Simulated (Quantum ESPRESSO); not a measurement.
# Cu3N: valence-band photoemission, part 4 of 20

What would valence photoemission of Cu3N look like, and what sets its shape?

Quantum ESPRESSO 7.5; DFT, PBEsol, plane waves, ultrasoft GBRV pseudopotentials, scalar-relativistic (the session's first sound run).

So far. Step 2 (The base run: self-consistent run): The run ends at a pressure of -4.01 GPa.

The database entry behind the starting cell differs from later determinations by our own check (0.1 to 0.3 % short, probably kX units), so it need not match the best structure at ambient conditions.

**4. Projected DOS and spectra (continued)**

Window up to 12.1 eV. Shell moments, by row:

| element | shell | occupied states an atom | centre of occupied part (eV) | rms width of occupied part (eV) | centre up to the window's top (eV) | rms width up to the window's top (eV) |
| --- | --- | --- | --- | --- | --- | --- |
| Cu | 4s | 0.5099 | -5.887 | 4.361 | 2.691 | 6.68 |
| Cu | 4p | 0.9417 | -6.279 | 5.022 | 3.185 | 6.866 |
| Cu | 3d | 9.403 | -2.856 | 1.474 | -2.511 | 2.141 |
| N | 2s | 1.252 | -15.84 | 2.27 | -9.946 | 9.471 |
| N | 2p | 3.868 | -5.686 | 2.319 | -2.622 | 5.384 |

The spectra weight each projected shell by its atomic cross section (Dirac–Hartree–Slater) and angular factor, for linear light with the analyser at 10° from the polarisation. Broadening, on top of any smearing of the DOS itself: a Gaussian of 0.1 eV and a Lorentzian of 0.05 eV plus 0.05 times the binding energy (full widths). Curves are cut 10 eV under the photon energy, above any shell that the free atom's threshold puts out of reach, or at the lower edge of the window: 11.2 eV at 21.2 eV, 18.6 eV at 150 eV, 18.6 eV at 600 eV, 18.6 eV at 1486.7 eV and 18.6 eV at 8047.8 eV. Dipole terms alone, which is rough above 3 keV; no background, satellites or final-state effects.

How the area divides among the shells (%):

| shell | 21.2 eV | 150 eV | 600 eV | 1486.7 eV | 8047.8 eV |
| --- | --- | --- | --- | --- | --- |
| Cu 4s | 0.2 | 0.2 | 0.6 | 2.7 | 36.9 |
| Cu 4p | 0.9 | 0.1 | 0.3 | 0.9 | 2.7 |
| Cu 3d | 41.9 | 95.9 | 96.5 | 91.7 | 44.2 |
| N 2s | 0.0 | 1.8 | 2.1 | 4.4 | 16.0 |
| N 2p | 57.0 | 2.0 | 0.4 | 0.3 | 0.2 |

Cross sections used, in Mb an electron:

| shell | 21.2 eV | 150 eV | 600 eV | 1486.7 eV | 8047.8 eV |
| --- | --- | --- | --- | --- | --- |
| Cu 4s | 0.027 | 0.011 | 0.0014 | 2.8e-4 | 7.6e-6 |
| Cu 4p | 0.057 | 0.0025 | 4.1e-4 | 5.9e-5 | 4.8e-7 |
| Cu 3d | 0.80 | 0.44 | 0.016 | 8.0e-4 | 1.0e-6 |
| N 2s | - | 0.12 | 0.0060 | 5.8e-4 | 4.1e-6 |
| N 2p | 3.1 | 0.053 | 6.8e-4 | 2.8e-5 | 3.6e-8 |

**5. The base run: bands**

The bands are solved at chosen points on the fixed potential.

Contents of bands.in:

```
&control
  calculation = 'bands'
  prefix = 'pes'
  outdir = './tmp'
  pseudo_dir = './pp'
  verbosity = 'high'
/
&system
  ibrav = 0
  nat = 4
  ntyp = 3
  ecutwfc = 40.0
  ecutrho = 200.0
  occupations = 'smearing'
  nbnd = 44
  smearing = 'fd'
  degauss = 0.00147
  nspin = 2
  starting_magnetization(1) = 0.032
  starting_magnetization(2) = -0.032
/
&electrons
  conv_thr = 2.4e-08
  mixing_beta = 0.3
  electron_maxstep = 120
  diago_full_acc = .true.
/
ATOMIC_SPECIES
Cu 63.5460 cu_pbesol_v1.2.uspp.F.UPF
Cu1 63.5460 cu_pbesol_v1.2.uspp.F.UPF
N 14.0070 n_pbesol_v1.2.uspp.F.UPF
CELL_PARAMETERS angstrom
 3.807000000 0.000000000 0.000000000
 0.000000000 3.807000000 0.000000000
 0.000000000 0.000000000 3.807000000
ATOMIC_POSITIONS crystal
Cu 0.000000000 0.000000000 0.500000000
Cu1 0.000000000 0.500000000 0.000000000
Cu 0.500000000 0.000000000 0.000000000
N 0.000000000 0.000000000 0.000000000
K_POINTS crystal
92
 0.00000000 0.00000000 0.00000000 1
 0.00000000 0.03333333 0.00000000 1
 0.00000000 0.06666667 0.00000000 1
 0.00000000 0.10000000 0.00000000 1
 0.00000000 0.13333333 0.00000000 1
 0.00000000 0.16666667 0.00000000 1
 ! [... 84 more points ...]
 0.50000000 0.50000000 0.03333333 1
 0.50000000 0.50000000 0.00000000 1
```

On the command line:

```console
$ OMP_NUM_THREADS=1 mpirun -n 4 pw.x -nk 4 -in bands.in > bands.out
```

The program printed:

```text
[banner, memory and clock lines left out]
Program PWSCF v.7.5 starts

          URL

     Atomic positions and unit cell read from directory:
     ./tmp/pes.save/

     Message from routine setup:
     using ibrav=0 with symmetry is DISCOURAGED, use correct ibrav instead

     G-vector sticks info

     bravais-lattice index     =            0
     lattice parameter (alat)  =       7.1942  a.u.
     unit-cell volume          =     372.3447 (a.u.)^3
     number of atoms/cell      =            4
     number of atomic types    =            3
     number of electrons       =        62.00
     number of Kohn-Sham states=           44
     kinetic-energy cutoff     =      40.0000  Ry
     charge density cutoff     =     200.0000  Ry
     Exchange-correlation= SLA  PW   PSX  PSC
                           (   1   4  10   8   0   0   0)

     celldm(1)=   7.194187  celldm(2)=   0.000000  celldm(3)=   0.000000
     celldm(4)=   0.000000  celldm(5)=   0.000000  celldm(6)=   0.000000

     crystal axes: (cart. coord. in units of alat)
               a(1) = (   1.000000   0.000000   0.000000 )
               a(2) = (   0.000000   1.000000   0.000000 )
               a(3) = (   0.000000   0.000000   1.000000 )

     reciprocal axes: (cart. coord. in units 2 pi/alat)
               b(1) = (  1.000000  0.000000  0.000000 )
               b(2) = (  0.000000  1.000000  0.000000 )
               b(3) = (  0.000000  0.000000  1.000000 )

     PseudoPot. # 1 for Cu read from file:
     ./pp/cu_pbesol_v1.2.uspp.F.UPF
     Pseudo is Ultrasoft + core correction, Zval = 19.0
     Generated by new atomic code, or converted to UPF format
     Using radial grid of  867 points,  6 beta functions with:
                l(1) =   0
                l(2) =   0
                l(3) =   1
                l(4) =   1
                l(5) =   2
                l(6) =   2
     Q(r) pseudized with  8 coefficients,  rinner =    1.150   1.150   1.150
                                                       1.150   1.150

     PseudoPot. # 2 for Cu read from file:
     ./pp/cu_pbesol_v1.2.uspp.F.UPF
     Pseudo is Ultrasoft + core correction, Zval = 19.0
     Generated by new atomic code, or converted to UPF format
     Using radial grid of  867 points,  6 beta functions with:
                l(1) =   0
                l(2) =   0
                l(3) =   1
                l(4) =   1
                l(5) =   2
                l(6) =   2
     Q(r) pseudized with  8 coefficients,  rinner =    1.150   1.150   1.150
                                                       1.150   1.150

     PseudoPot. # 3 for N  read from file:
     ./pp/n_pbesol_v1.2.uspp.F.UPF
     Pseudo is Ultrasoft + core correction, Zval =  5.0
     Generated by new atomic code, or converted to UPF format
     Using radial grid of  729 points,  4 beta functions with:
                l(1) =   0
                l(2) =   0
                l(3) =   1
                l(4) =   1
     Q(r) pseudized with  8 coefficients,  rinner =    0.900   0.900   0.900

     atomic species   valence    mass     pseudopotential
     Cu               19.00    63.54600     Cu( 1.00)
     Cu1              19.00    63.54600     Cu( 1.00)
     N                 5.00    14.00700     N ( 1.00)

     Starting magnetic structure
     atomic species   magnetization
     Cu              0.032
     Cu1            -0.032
     N               0.000

     16 Sym. Ops., with inversion, found

                                    s                        frac. trans.

      isym =  1     identity

 cryst.   s( 1) = (     1          0          0      )
                  (     0          1          0      )
                  (     0          0          1      )

 cart.    s( 1) = (  1.0000000  0.0000000  0.0000000 )
                  (  0.0000000  1.0000000  0.0000000 )
                  (  0.0000000  0.0000000  1.0000000 )

      isym =  2     180 deg rotation - cart. axis [0,0,1]

 cryst.   s( 2) = (    -1          0          0      )
                  (     0         -1          0      )
                  (     0          0          1      )

 cart.    s( 2) = ( -1.0000000  0.0000000  0.0000000 )
                  (  0.0000000 -1.0000000  0.0000000 )
                  (  0.0000000  0.0000000  1.0000000 )

      isym =  3     180 deg rotation - cart. axis [0,1,0]

 cryst.   s( 3) = (    -1          0          0      )
                  (     0          1          0      )
                  (     0          0         -1      )

 cart.    s( 3) = ( -1.0000000  0.0000000  0.0000000 )
                  (  0.0000000  1.0000000  0.0000000 )
                  (  0.0000000  0.0000000 -1.0000000 )

      isym =  4     180 deg rotation - cart. axis [1,0,0]

 cryst.   s( 4) = (     1          0          0      )
                  (     0         -1          0      )
                  (     0          0         -1      )

 cart.    s( 4) = (  1.0000000  0.0000000  0.0000000 )
                  (  0.0000000 -1.0000000  0.0000000 )
                  (  0.0000000  0.0000000 -1.0000000 )

      isym =  5     180 deg rotation - cart. axis [1,0,1]

 cryst.   s( 5) = (     0          0          1      )
[...]
cart.    s( 5) = (  0.0000000  0.0000000  1.0000000 )
[...]
isym =  6     180 deg rotation - cart. axis [-1,0,1]

 cryst.   s( 6) = (     0          0         -1      )
[...]
cart.    s( 6) = (  0.0000000  0.0000000 -1.0000000 )
[...]
isym =  7      90 deg rotation - cart. axis [0,1,0]

 cryst.   s( 7) = (     0          0         -1      )
[...]
cart.    s( 7) = (  0.0000000  0.0000000  1.0000000 )
[...]
isym =  8      90 deg rotation - cart. axis [0,-1,0]

 cryst.   s( 8) = (     0          0          1      )
[...]
cart.    s( 8) = (  0.0000000  0.0000000 -1.0000000 )
[...]
isym =  9     inversion

 cryst.   s( 9) = (    -1          0          0      )
[...]
cart.    s( 9) = ( -1.0000000  0.0000000  0.0000000 )
[...]
isym = 10     inv. 180 deg rotation - cart. axis [0,0,1]

 cryst.   s(10) = (     1          0          0      )
[...]
cart.    s(10) = (  1.0000000  0.0000000  0.0000000 )
[...]
isym = 11     inv. 180 deg rotation - cart. axis [0,1,0]

 cryst.   s(11) = (     1          0          0      )
[...]
cart.    s(11) = (  1.0000000  0.0000000  0.0000000 )
[...]
isym = 12     inv. 180 deg rotation - cart. axis [1,0,0]

 cryst.   s(12) = (    -1          0          0      )
[...]
The potential is recalculated from file :
     ./tmp/pes.save/charge-density

     Starting wfcs are   43 randomized atomic wfcs +    1 random wfcs

     Band Structure Calculation
     Davidson diagonalization with overlap

     Computing kpt #:     1  of    46 on this pool

     Computing kpt #:     2  of    46 on this pool

     Computing kpt #:     3  of    46 on this pool

     Computing kpt #:     4  of    46 on this pool

     Computing kpt #:     5  of    46 on this pool

     Computing kpt #:     6  of    46 on this pool

     Computing kpt #:     7  of    46 on this pool

     Computing kpt #:     8  of    46 on this pool

     Computing kpt #:     9  of    46 on this pool

     Computing kpt #:    10  of    46 on this pool

     Computing kpt #:    11  of    46 on this pool

     Computing kpt #:    12  of    46 on this pool

     Computing kpt #:    13  of    46 on this pool

     Computing kpt #:    14  of    46 on this pool

     Computing kpt #:    15  of    46 on this pool

     Computing kpt #:    16  of    46 on this pool

[...]
Computing kpt #:    39  of    46 on this pool

     Computing kpt #:    40  of    46 on this pool

     Computing kpt #:    41  of    46 on this pool

     Computing kpt #:    42  of    46 on this pool

     Computing kpt #:    43  of    46 on this pool

     Computing kpt #:    44  of    46 on this pool

     Computing kpt #:    45  of    46 on this pool

     Computing kpt #:    46  of    46 on this pool

     ethr =  3.87E-11,  avg # of iterations = 36.0

     End of band structure calculation

 ------ SPIN UP ------------

          k = 0.0000 0.0000 0.0000 (  1575 PWs)   bands (ev):

  -101.5881-101.5813-101.5809 -59.3302 -59.3302 -59.3297 -59.0517 -59.0515
   -59.0515 -59.0481 -59.0478 -59.0478  -6.2382   5.3379   5.7657   5.7657
     5.7657   6.7370   6.7372   6.7372   7.1820   7.1821   8.1078   8.1081
     8.3128   8.3128   8.3131   8.8359   8.8361   8.8361   8.8965  11.7214
    15.9070  15.9070  17.1930  17.1930  17.1930  22.8388  22.8388  22.8388
    23.2382  26.1621  26.1622  26.1622

          k = 0.0000 0.0333 0.0000 (  1575 PWs)   bands (ev):

  -101.5880-101.5813-101.5810 -59.3301 -59.3301 -59.3297 -59.0517 -59.0515
   -59.0515 -59.0481 -59.0478 -59.0478  -6.2338   5.3286   5.7365   5.7516
     5.7516   6.7382   6.7514   6.7514   7.1834   7.1870   8.1080   8.1300
     8.3119   8.3129   8.3129   8.8359   8.8391   8.8391   8.8936  11.7349
    15.8251  15.9136  17.1986  17.1986  17.2818  22.7618  22.7794  22.7794
    23.2719  26.1686  26.2275  26.2275

          k = 0.0000 0.0667 0.0000 (  1579 PWs)   bands (ev):

  -101.5880-101.5813-101.5810 -59.3301 -59.3301 -59.3297 -59.0518 -59.0514
   -59.0514 -59.0481 -59.0479 -59.0479  -6.2212   5.2835   5.6748   5.7122
     5.7122   6.7418   6.7908   6.7908   7.1868   7.2015   8.1083   8.1883
     8.3081   8.3131   8.3131   8.8360   8.8482   8.8482   8.8851  11.7742
    15.6266  15.9334  17.2153  17.2153  17.5024  22.5471  22.6152  22.6152
    23.3712  26.1881  26.4077  26.4077

          k = 0.0000 0.1000 0.0000 (  1587 PWs)   bands (ev):

  -101.5879-101.5813-101.5811 -59.3301 -59.3301 -59.3296 -59.0518 -59.0514
   -59.0514 -59.0481 -59.0480 -59.0480  -6.2005   5.1638   5.6401   5.6543
     5.6543   6.7476   6.8484   6.8484   7.1906   7.2253   8.1088   8.2649
     8.3021   8.3135   8.3135   8.8360   8.8634   8.8634   8.8711  11.8362
    15.3795  15.9665  17.2426  17.2426  17.7919  22.2313  22.3776  22.3776
    23.5317  26.2204  26.6686  26.6686

          k = 0.0000 0.1333 0.0000 (  1595 PWs)   bands (ev):

  -101.5878-101.5813-101.5812 -59.3300 -59.3300 -59.3295 -59.0520 -59.0514
[...]
23.7460  26.2656  26.9737  26.9737

          k = 0.0000 0.1667 0.0000 (  1599 PWs)   bands (ev):

  -101.5876-101.5814-101.5813 -59.3300 -59.3300 -59.3294 -59.0521 -59.0513
[...]
24.0040  26.3237  27.2900  27.2900

          k = 0.0000 0.2000 0.0000 (  1595 PWs)   bands (ev):

  -101.5875-101.5815-101.5813 -59.3299 -59.3299 -59.3292 -59.0523 -59.0512
[...]
24.2923  26.3945  27.5909  27.5909

          k = 0.0000 0.2333 0.0000 (  1595 PWs)   bands (ev):

  -101.5873-101.5817-101.5813 -59.3298 -59.3298 -59.3291 -59.0525 -59.0512
[...]
24.5924  26.4777  27.5278  27.8528

          k = 0.0000 0.2667 0.0000 (  1582 PWs)   bands (ev):

  -101.5871-101.5819-101.5813 -59.3297 -59.3297 -59.3289 -59.0527 -59.0511
[...]
24.8758  26.5726  27.3137  28.0601

          k = 0.0000 0.3000 0.0000 (  1574 PWs)   bands (ev):

  -101.5869-101.5821-101.5813 -59.3296 -59.3296 -59.3288 -59.0529 -59.0510
[...]
25.0939  26.6794  27.1539  28.2068

          k = 0.0000 0.3333 0.0000 (  1582 PWs)   bands (ev):

  -101.5866-101.5824-101.5813 -59.3296 -59.3296 -59.3286 -59.0530 -59.0509
[...]
25.1768  26.7941  27.1245  28.2986

          k = 0.0000 0.3667 0.0000 (  1594 PWs)   bands (ev):

  -101.5864-101.5826-101.5813 -59.3295 -59.3295 -59.3285 -59.0532 -59.0507
[...]
25.0848  26.9135  27.2724  28.3486

          k = 0.0000 0.4000 0.0000 (  1586 PWs)   bands (ev):

  -101.5862-101.5828-101.5812 -59.3294 -59.3294 -59.3284 -59.0533 -59.0506
[...]
24.8608  27.0339  27.5663  28.3710

          k = 0.0000 0.4333 0.0000 (  1590 PWs)   bands (ev):

  -101.5861-101.5830-101.5813 -59.3294 -59.3294 -59.3283 -59.0534 -59.0504
[...]
24.5830  27.1436  27.9493  28.3781

          k = 0.0000 0.4667 0.0000 (  1602 PWs)   bands (ev):

  -101.5859-101.5831-101.5812 -59.3294 -59.3294 -59.3283 -59.0535 -59.0503
[...]
24.3372  27.2237  28.3750  28.3788

          k = 0.0000 0.5000 0.0000 (  1622 PWs)   bands (ev):

  -101.5859-101.5831-101.5812 -59.3294 -59.3294 -59.3283 -59.0535 -59.0502
[...]
24.2320  27.2542  28.3782  28.3782

[...]
23.9313  25.7678  26.9679  26.9679

          k = 0.1333 0.1333 0.1333 (  1590 PWs)   bands (ev):

  -101.5873-101.5817-101.5813 -59.3360 -59.3265 -59.3262 -59.0544 -59.0525
[...]
24.1467  25.4095  27.1781  27.1781

          k = 0.1667 0.1667 0.1667 (  1593 PWs)   bands (ev):

  -101.5869-101.5818-101.5815 -59.3391 -59.3246 -59.3243 -59.0558 -59.0539
[...]
24.0995  25.3074  27.3683  27.3683

          k = 0.2000 0.2000 0.2000 (  1583 PWs)   bands (ev):

  -101.5864-101.5821-101.5817 -59.3427 -59.3225 -59.3222 -59.0574 -59.0556
[...]
24.6251  25.4346  27.5619  27.5619

          k = 0.2333 0.2333 0.2333 (  1598 PWs)   bands (ev):

  -101.5860-101.5823-101.5820 -59.3465 -59.3203 -59.3200 -59.0591 -59.0574
[...]
25.2267  25.4110  27.7663  27.7663

          k = 0.2667 0.2667 0.2667 (  1592 PWs)   bands (ev):

  -101.5855-101.5825-101.5822 -59.3505 -59.3181 -59.3178 -59.0607 -59.0593
[...]
25.1026  25.8976  27.9637  27.9802

          k = 0.3000 0.3000 0.3000 (  1592 PWs)   bands (ev):

  -101.5850-101.5828-101.5824 -59.3544 -59.3160 -59.3157 -59.0623 -59.0612
[...]
24.5853  26.6305  28.1950  28.1950

          k = 0.3333 0.3333 0.3333 (  1580 PWs)   bands (ev):

  -101.5846-101.5830-101.5826 -59.3580 -59.3140 -59.3137 -59.0638 -59.0629
   -59.0628 -59.0384 -59.0382 -59.0374  -5.2679   3.2592   3.2592   3.3167
     7.1649   7.4078   7.5043   7.5043   7.8388   7.8390   7.9328   8.0640
     8.0641   8.4795   8.4797   8.5891   8.8188  10.0720  10.0721  13.0282
    13.3268  13.3268  16.3370  18.0331  18.0331  19.0993  23.9628  25.2071
    25.2071  27.4183  28.4008  28.4008

          k = 0.3667 0.3667 0.3667 (  1592 PWs)   bands (ev):

  -101.5842-101.5832-101.5828 -59.3613 -59.3123 -59.3120 -59.0651 -59.0645
   -59.0643 -59.0369 -59.0367 -59.0362  -5.1449   3.0840   3.0840   3.1300
     7.1437   7.4957   7.5583   7.5584   7.7747   7.7748   7.8404   8.2477
     8.2477   8.5152   8.5153   8.8135   8.9543  10.1814  10.1815  12.7766
    12.8141  12.8142  16.8585  18.1990  18.1991  18.3181  23.2967  26.2145
[... further rows ...]
```

The job ended after 26 s (4 MPI ranks of Intel Xeon Platinum 8488C (Sapphire Rapids), shared host; 1.7 min of CPU time).

This step gave:

```
gap on the path              : 0.1077 eV
least direct gap on the path : 0.6369 eV
valence top on path          : -6.00e-4 eV
```

The electronic bands at the labelled points (eV, zero at the valence-band maximum; # counts the bands kept):

| point | up #16 | up #17 | up #18 | up #19 | down #16 | down #17 | down #18 | down #19 |
| --- | --- | --- | --- | --- | --- | --- | --- | --- |
| Γ | -1.84 | -1.84 | -1.78 | 1.04 | -1.84 | -1.84 | -1.78 | 1.04 |
| 0.53 of the way | -1.84 | -1.65 | -1.65 | 1.55 | -1.84 | -1.65 | -1.65 | 1.55 |
| X | -1.84 | -1.44 | -1.44 | 1.56 | -1.84 | -1.44 | -1.44 | 1.56 |
| 0.47 of the way | -2.12 | -1.21 | -1.07 | 2.36 | -2.12 | -1.21 | -1.07 | 2.36 |
| M | -1.08 | -1.08 | -0.71 | 0.11 | -1.08 | -1.08 | -0.71 | 0.11 |
| 0.53 of the way | -2.03 | -1.38 | -1.28 | 2.07 | -2.03 | -1.38 | -1.28 | 2.07 |
| Γ | -1.84 | -1.84 | -1.78 | 1.04 | -1.84 | -1.84 | -1.78 | 1.04 |
| 0.47 of the way | -1.84 | -0.98 | -0.98 | 2.46 | -1.84 | -0.98 | -0.98 | 2.46 |
| R | 0.00 | 0.00 | 0.00 | 0.69 | 0.00 | 0.00 | 0.00 | 0.69 |
| 0.47 of the way | -1.91 | -1.21 | -0.35 | 2.33 | -1.91 | -1.21 | -0.35 | 2.33 |
| X | -1.84 | -1.44 | -1.44 | 1.56 | -1.84 | -1.44 | -1.44 | 1.56 |
| jump to R | 0.00 | 0.00 | 0.00 | 0.69 | 0.00 | 0.00 | 0.00 | 0.69 |
| 0.47 of the way | -0.90 | -0.90 | -0.26 | 0.38 | -0.90 | -0.90 | -0.26 | 0.38 |
| M | -1.08 | -1.08 | -0.71 | 0.11 | -1.08 | -1.08 | -0.71 | 0.11 |

(Part 4 of 20 ends here.)

[Logs are printed without paths, hosts, clocks, repeated set-up lines and the standing remarks that a program may print on its own settings, such as how far it seeks lower states.]

[Hosts, paths, dates, database ids (printed as entryN), source tags and the programs' standing remarks are cut or masked in the printed files.]

[Maps of the electrostatic potential energy from the unnamed code leave out the sawtooth potential of an applied field or a dipole correction, so their vacuum need not be flat; work functions include it.]

[Peak lists hold at most the 14 tallest peaks of each spectrum; further lines can be left out.]
